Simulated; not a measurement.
**H_i (12-fold void) in MgAl2C2 (P-3m1), charge −1**

Aim: the structure, spin and electronic states of H_i (12-fold void) in MgAl2C2 (P-3m1) with charge −1. The model is a cell of 90 host atoms with 1 H put in.

Program: an electronic-structure code. Level of theory: plane-wave PAW DFT, LDA; relaxation and single points of a defect supercell at fixed charge in a uniform background. Results are calculated unless marked as measured.

Most raw output is cut from this account.

**1. The starting structure**

The cell holds 91 atoms: 18 Mg, 36 Al, 36 C and 1 H. Its edges and angles: a = 10.041 Å, b = 10.041 Å, c = 11.411 Å, α = 90.0°, β = 90.0°, γ = 120.0°. It derives from MgAl2C2 (space group P-3m1). Nearest the centre at fractional (0.667, 0.667, 0.250): H91 at 0.00 Å, Al82 at 2.11 Å, Al83 at 2.11 Å, Al73 at 2.11 Å, Al52 at 2.11 Å, Al42 at 2.11 Å, Al43 at 2.11 Å, C85 at 2.34 Å. The cell carries charge −1.

Known beforehand: the electronic dielectric constant, (7.46, 7.46, 8.63), and the static one, (15.88, 15.88, 30.78), computed on the host (DFPT, LDA).

The cell's shortest repeat is 10.0 Å.

**2. Geometry, LDA**

Each atom starts 0.05 Å or so off its site in a random direction: a symmetric start keeps its symmetry, and would miss off-centre moves and Jahn–Teller distortions. Forces are taken at the zone centre alone. The cell holds 1 electron more than the neutral one, with a uniform background that keeps it neutral on the whole.

The input, qm1.relax/input.yaml:

```yaml
crystal:
  lattice:
    - [3.34697889, 0.0, 0.0]
    - [-1.67348944, 2.89856874, 0.0]
    - [0.0, 0.0, 5.70527644]
  atoms:
    - { symbol: Mg, position: [0.0, 0.0, 0.0] }
    - { symbol: Al, position: [0.66666667, 0.33333333, 0.34951232] }
    - { symbol: Al, position: [0.33333333, 0.66666667, 0.65048768] }
    - { symbol: C, position: [0.33333333, 0.66666667, 0.26893359] }
    - { symbol: C, position: [0.66666667, 0.33333333, 0.73106641] }
  supercell: [3, 3, 2]
  defects:
    - { interstitial: { symbol: H, position: [0.666667, 0.666667, 0.25] } }
total_charge: -1
basis:
  ecutwfc: 420
  xc_grid: 2
hamiltonian:
  xc: lda
kpoints:
  mp_grid: { grid: [1, 1, 1] }
scf:
  occupations: { method: fixed }
  max_iter: 60
output:
  forces: true
  charged_corrections:
    epsilon: [7.46, 7.46, 8.63]
    static_epsilon: [15.88, 15.88, 30.78]
relax:
  f_tol: 0.02
  max_steps: 80
  random_displacement: { amplitude: 0.05, seed: 231 }
checkpoint:
  write: "../qm1.relax.run"
  compress: false
  write_wavefunctions: true
  write_every: 100000
```

Launch:

```
$ dft run input.yaml --threads 4 --pin off --max-ram 6594MiB --backend cpu --events-out ev --progress --plain --runs-dir out
```

Wall time 24 s (4 threads of Arm Neoverse V2, shared host); peak memory 1.2 GiB.

Relaxation path:

| step | energy less that of the first step (eV) | largest force component (eV/Å) |
| --- | --- | --- |
| 1 | 0.0000 | 1.9138 |
| 2 | -1.7721 | 0.8840 |
| 3 | -2.2419 | 0.1567 |
| 4 | -2.2570 | 0.0184 |
| 5 | -2.2570 | 0.0184 |

The atoms that moved most (Å, from the sites as typed, ahead of the random displacement, the mean shift of all atoms taken out):

| atom | dx | dy | dz | length |
| --- | --- | --- | --- | --- |
| Al52 | 0.052 | -0.030 | 0.012 | 0.061 |
| Al42 | 0.000 | 0.060 | 0.012 | 0.061 |
| Al83 | 0.000 | -0.060 | -0.011 | 0.061 |
| Al82 | -0.052 | -0.030 | 0.011 | 0.061 |
| Al43 | 0.051 | 0.030 | -0.011 | 0.060 |
| Al73 | -0.051 | 0.030 | -0.012 | 0.060 |
| C74 | 0.038 | -0.022 | -0.040 | 0.060 |
| C44 | -0.038 | -0.022 | -0.040 | 0.060 |

The largest force component ends at 0.0184 eV/Å, within the tolerance of 0.02 eV/Å. The energy fell by 2.26 eV, counted from the randomly displaced start.

Neighbours of H91 at the end:

| atom | distance (Å) |
| --- | --- |
| Al52 | 2.053 |
| Al42 | 2.053 |
| Al82 | 2.054 |
| Al83 | 2.057 |
| Al73 | 2.058 |
| Al43 | 2.058 |
| C84 | 2.396 |
| C74 | 2.396 |
| C44 | 2.396 |
| C45 | 2.399 |
| C55 | 2.399 |
| C85 | 2.399 |

**3. Levels and charges at this geometry**

Defect states can disperse in a cell of this size, so the energy is taken again at a 2×2×2 shifted mesh, on the relaxed structure. This run also reports how far each state near the gap is spread.

The sampling is now a 2×2×2 shifted mesh.

The input, qm1.point/input.yaml:

```yaml
crystal:
  checkpoint: "../qm1.relax.run"
  host: checkpoint
total_charge: -1
basis:
  ecutwfc: 420
  xc_grid: 2
hamiltonian:
  xc: lda
kpoints:
  mp_grid: { grid: [2, 2, 2], shift: [0.5, 0.5, 0.5] }
scf:
  occupations: { method: fermi_dirac, width: 0.01 }
  max_iter: 60
output:
  forces: true
  eigenvalues: true
  charged_corrections:
    epsilon: [7.46, 7.46, 8.63]
    static_epsilon: [15.88, 15.88, 30.78]
    defect_position: [0.666667, 0.666667, 0.25]
  eigenstates: { localisation: true }
  populations: true
  band_densities: [{ bands: [v1, v1] }, { bands: [c1, c1] }]
  write_density: true
  write_potential: true
  volumetric_format: npy
checkpoint:
  write: "../qm1.point.run"
  compress: false
  write_wavefunctions: false
  write_every: 100000
```

Run time: 2 min. Hardware: 4 threads; peak memory 4.8 GiB; 7.8 min of CPU time.

Under LDA at a 2×2×2 shifted mesh the largest force component on this structure is 0.27 eV/Å, so it isn't at rest in these settings.

From eigenstates.tsv, first k-point; energies on the run's zero. The participation number counts the atoms that a state is spread over, of 91; bands count from 0.

| spin | band | energy (eV) | occupation | participation | largest share on | share |
| --- | --- | --- | --- | --- | --- | --- |
| both | 211 | 8.078 | 2.00 | 52.4 | C20 | 0.03 |
| both | 212 | 8.271 | 2.00 | 51.2 | C15 | 0.03 |
| both | 213 | 8.460 | 2.00 | 54.3 | C89 | 0.03 |
| both | 214 | 8.528 | 2.00 | 45.1 | C25 | 0.04 |
| both | 215 | 8.549 | 2.00 | 46.1 | C34 | 0.04 |
| both | 216 | 8.951 | 2.00 | 11.8 | H91 | 0.26 |
| both | 217 | 10.897 | 0.00 | 82.1 | Al88 | 0.02 |
| both | 218 | 11.038 | 0.00 | 63.2 | Al57 | 0.03 |
| both | 219 | 11.199 | 0.00 | 81.1 | Al2 | 0.02 |
| both | 220 | 11.369 | 0.00 | 77.9 | Al13 | 0.02 |
| both | 221 | 11.562 | 0.00 | 83.5 | Al7 | 0.02 |

Under LDA at the first k-point of a 2×2×2 shifted mesh, the highest filled state is spread over 12 of 91 atoms, and the lowest empty one, 1.95 eV above it, is spread over 82 of 91 atoms.

Löwdin populations of the atoms near the centre, and their excess over far atoms of the same element, which can also hold differences between inequivalent host sites (the log counts sites from 0):

| atom | distance from the centre (Å) | electrons | excess |
| --- | --- | --- | --- |
| H91 | 0.01 | 1.219 | - |
| Al82 | 2.05 | 2.399 | 0.013 |
| Al83 | 2.05 | 2.399 | 0.013 |
| Al73 | 2.06 | 2.398 | 0.013 |
| Al52 | 2.06 | 2.398 | 0.013 |
| Al42 | 2.06 | 2.398 | 0.013 |
| Al43 | 2.06 | 2.398 | 0.013 |
| C84 | 2.39 | 5.332 | 0.008 |

Smooth density of the highest filled band in the ac plane at fractional y = 0.667, through the centre, with atoms of Mg and H within 0.45 Å of it.

Ten steps, logarithmic in the rise over the least value, from '0' (0.00 Å⁻³) to '9' (0.56 Å⁻³), each cell a mean:
```
0000000000000000000000000000
0000000000000000000000000000
0000000000000000000000000000
0000000000000000000000000000
0000000000000000000000000000
0000000000000000000000000000
0000000000000000000000000000
0000000000000000000000000000
0000000000000000000000000000
0000000000000000000000000000
0000000000000000000000000000
0000000000000000000000000000
0000000000000000000000000000
0000000000000000000000000000
0000000000000111000000110000
0000000000001221023320121000
0000000000001210357652012100
0000000000011101479974101100
0000000000001101479864012100
0000000000001210245541022100
0000000000000121001100121000
0000000000000011000000110000
0000000000000000000000000000
0000000000000000000000000000
```
Columns run along a (10.0 Å), rows up along c (11.4 Å). Atoms in or near the plane, at fractional coordinates: Mg at (0.00, 0.00), Mg at (0.00, 0.50), Mg at (0.33, 0.00), Mg at (0.33, 0.50), Mg at (0.67, 0.00), Mg at (0.67, 0.50), H at (0.67, 0.25).

Smooth density of the lowest empty band in the ac plane at fractional y = 0.667, through the centre, with atoms of Mg and H within 0.45 Å of it.

Ten steps, logarithmic in the rise over the least value, from '0' (0.01 × 1e-2 Å⁻³) to '9' (1.05 × 1e-2 Å⁻³), each cell a mean:
```
3355655423356766534435666542
1456665411467776530245666530
4566765334566766433456665423
7776555677777545667777655567
9987457899998656888888646889
9998558999999757899998757999
9997558999998657899998757999
8876447888887546788877646888
6555666666544566666554556666
2135676542124666653125677654
1245666532145666543246777653
4345555434345665434435666643
4345554324345655423434555433
1355665311355655310245554310
2345664202344554310235654201
5444443244543234311224443344
6664324566776543345432235667
7776556777777653358753357777
7765446677777643257753456777
6543234566655333223323344566
3214554433322455431113443344
1035665432013555542013555543
1135555432124455432124566543
4234555435335555435434555544
```
Columns run along a (10.0 Å), rows up along c (11.4 Å). Atoms in or near the plane, at fractional coordinates: Mg at (0.00, 0.00), Mg at (0.00, 0.50), Mg at (0.33, 0.00), Mg at (0.33, 0.50), Mg at (0.67, 0.00), Mg at (0.67, 0.50), H at (0.67, 0.25).

Valence density in the ac plane at fractional y = 0.667, through the centre, with atoms of Mg and H within 0.45 Å of it. It is the smooth field of the valence electrons, not physical close to the nuclei.

Ten steps, logarithmic in the rise over the least value, from '0' (0 e/Å³) to '9' (22 e/Å³), each cell a mean:
```
8510000168720000058840000037
2101111012101111012210111101
0011221100001222100001222100
0012221100001222100001222100
0001111000001121100001121100
0001111000000111000000111000
0001111000001111000000111000
0011221000001221100001222100
0012221100001222100001222100
0011111000001111100001121100
5200110035410010035520010014
9710000279830000169950000048
8610000168720000048740000037
2101111012201111001100111112
0011221100011221100001222100
0012221100001222100001222100
0001111000001111111111111100
0001111000000111123321111000
0001111000001111123311111000
0011221000001221111111122100
0012221100011222100001222100
0011111000001121100001121100
5300100135410110024410011015
9720000279830000069950000049
```
Columns run along a (10.0 Å), rows up along c (11.4 Å). Atoms in or near the plane, at fractional coordinates: Mg at (0.00, 0.00), Mg at (0.00, 0.50), Mg at (0.33, 0.00), Mg at (0.33, 0.50), Mg at (0.67, 0.00), Mg at (0.67, 0.50), H at (0.67, 0.25).

**4. A twin run**

The first relaxation is repeated from another random start, with a change in its input.

The input, qm1.try1/input.yaml:

```yaml
crystal:
  lattice:
    - [3.34697889, 0.0, 0.0]
    - [-1.67348944, 2.89856874, 0.0]
    - [0.0, 0.0, 5.70527644]
  atoms:
    - { symbol: Mg, position: [0.0, 0.0, 0.0] }
    - { symbol: Al, position: [0.66666667, 0.33333333, 0.34951232] }
    - { symbol: Al, position: [0.33333333, 0.66666667, 0.65048768] }
    - { symbol: C, position: [0.33333333, 0.66666667, 0.26893359] }
    - { symbol: C, position: [0.66666667, 0.33333333, 0.73106641] }
  supercell: [3, 3, 2]
  defects:
    - { interstitial: { symbol: H, position: [0.666667, 0.666667, 0.25] } }
total_charge: -1
basis:
  ecutwfc: 420
  xc_grid: 2
hamiltonian:
  xc: lda
kpoints:
  mp_grid: { grid: [1, 1, 1] }
scf:
  occupations: { method: fermi_dirac, width: 0.01 }
  max_iter: 60
output:
  forces: true
  charged_corrections:
    epsilon: [7.46, 7.46, 8.63]
    static_epsilon: [15.88, 15.88, 30.78]
    defect_position: [0.666667, 0.666667, 0.25]
relax:
  f_tol: 0.02
  max_steps: 40
  random_displacement: { amplitude: 0.05, seed: 332 }
magnetization:
  spin_polarized: true
  initial_magnetization: 2
```

It took 79 s on 4 threads; peak memory 1.9 GiB.

The change under test: free moment. Keys that steer the run, such as step limits, occupations and the start, can differ too, as the input shows.

Relaxation path:

| step | energy less that of the first step (eV) | largest force component (eV/Å) |
| --- | --- | --- |
| 1 | 0.0000 | 1.6300 |
| 2 | -1.4799 | 0.7695 |
| 3 | -1.8907 | 0.2244 |
| 4 | -1.9225 | 0.0231 |
| 5 | -1.9229 | 0.0018 |

The atoms that moved most (Å, from the sites as typed, ahead of the random displacement, the mean shift of all atoms taken out):

| atom | dx | dy | dz | length |
| --- | --- | --- | --- | --- |
| Al73 | -0.052 | 0.030 | -0.011 | 0.061 |
| Al42 | 0.000 | 0.060 | 0.011 | 0.061 |
| Al52 | 0.052 | -0.030 | 0.011 | 0.061 |
| Al82 | -0.052 | -0.030 | 0.011 | 0.061 |
| Al43 | 0.052 | 0.030 | -0.011 | 0.061 |
| Al83 | 0.000 | -0.060 | -0.011 | 0.061 |
| C84 | 0.000 | 0.043 | -0.040 | 0.059 |
| C44 | -0.037 | -0.021 | -0.040 | 0.059 |

With the change (free moment) the relaxation ends 0.000 eV below the first, level with it.

From the caveats of place-levels on the LDA run of this state at a 2×2×2 shifted mesh, each cut to its opening words:

- charge −1: how wide its charge is, is not read beside other atoms or cores, and a band state would take no correction
- charge −1: its sublattices stand up to 0.0030 Å off the host's, which by the two runs' forces adds about +0.02 eV to its energy against the host's, and moves the band [...]
- charge −1: its displacements don't fall off away from the defect: farther atoms stand 0.011 Å off the host's places

The relaxation ends 21 meV an atom lower than the displaced start, with a largest force component of 0.0018 eV/Å. No moment survives the cycle: this start ends non-magnetic.

**5. What came out**

```
charge                                                                 : −1
total moment                                                           : none, the run has no spin polarisation
energy gained in the first finished relaxation of this state as set up : 2.26 eV, from the start as set up
largest displacement from the places given at the start                : 0.06 Å
neighbours of H91                                                      : Al 2.05, Al 2.05, Al 2.05, Al 2.06, Al 2.06, Al 2.06 Å
correction by place-levels, image charge and alignment (LDA)           : 0.09 eV
highest filled state at the first k-point                              : spread over 12 of 91 atoms
lowest empty state at the first k-point                                : 1.95 eV above it, spread over 82 of 91 atoms
```

**Reading.** At charge −1 the cell relaxes by 2.26 eV from its start (a figure that depends in part on that start) in its first finished relaxation; after the last one (LDA) atoms stand up to 0.06 Å from the places given at the start; at the first k-point the highest filled state is spread over 12 of 91 atoms and the lowest empty one lies 1.95 eV above it. place-levels (LDA) holds charge −1 at 0 μB, and puts (0/−1) at 0.25 eV (no change of the lowest state) above the valence top, with a gap of 1.75 eV. The energy fell by 2.257 eV from the randomly displaced start; against the sites as typed, Al52 ends farthest off, by 0.06 Å, once the mean shift is taken out. With the change (free moment) the relaxation ends 0.000 eV below the first, level with it. Keep in mind: LDA makes the gap too small and tends to spread out bound carriers; force components of up to 0.27 eV/Å remain in a run at the final settings.

[Logs are printed without paths, hosts, clocks, repeated set-up lines and the standing remarks that a program may print on its own settings, such as how far it seeks lower states.]

[Hosts, paths, dates, database ids (printed as entryN), source tags and the programs' standing remarks are cut or masked in the printed files.]

[A defect's name tells the site on which it was built; relaxed atoms can leave that site.]

[For some hosts the program warned that the k-mesh of the response run may be too coarse for force constants and the static dielectric constant; such warnings are not shown here.]
